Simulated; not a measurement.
Records of electronic-structure calculations.

```xyz
6
Lattice="-2.151 2.151 2.491 2.151 -2.151 2.491 2.151 2.151 -2.491" Properties=species:S:1:pos:R:3 pbc="T T T" subject="Dielectric function and optical constants of VN2" method="DFT, PBE, plane-wave PAW, default files, scalar-relativistic, independent-particle optical response without local fields" program="unnamed code" settings="response mesh 8×8×8, line width 0.1 eV, cutoff 420 eV, Fermi-Dirac occupations, smearing width 0.05 eV, collinear spin, starting moments 2 2 0 0 0 0 μB" cost="1 run, 2.4 min in all on 4 threads of Intel Xeon at 2.50GHz (Skylake/Cascade Lake), shared host (the runs of this entry)" notes="The program’s warnings: optics on partly filled bands and seeded moment not kept. The Fermi-Dirac width of 0.05 eV acts as an electron temperature of 580 K in the carriers’ term. In the base run ε includes the program’s bounded estimate of what the bands above those summed add." main_peak_of_the_optical_conductivity_above_1_ev_first_axis="12.8 eV" drude_plasma_energy_first_axis="2.43 eV"
V     0.000    0.000    3.737
V     0.000    0.000    1.246
N     0.495    1.656    0.000
N    -0.495    1.656    2.491
N     1.656    0.495    2.491
N     2.646    0.495    0.000
```

[Logs are printed without paths, hosts, clocks, repeated set-up lines and the standing remarks that a program may print on its own settings, such as how far it seeks lower states.]

[Hosts, paths, dates, database ids (printed as entryN), source tags and the programs' standing remarks are cut or masked in the printed files.]
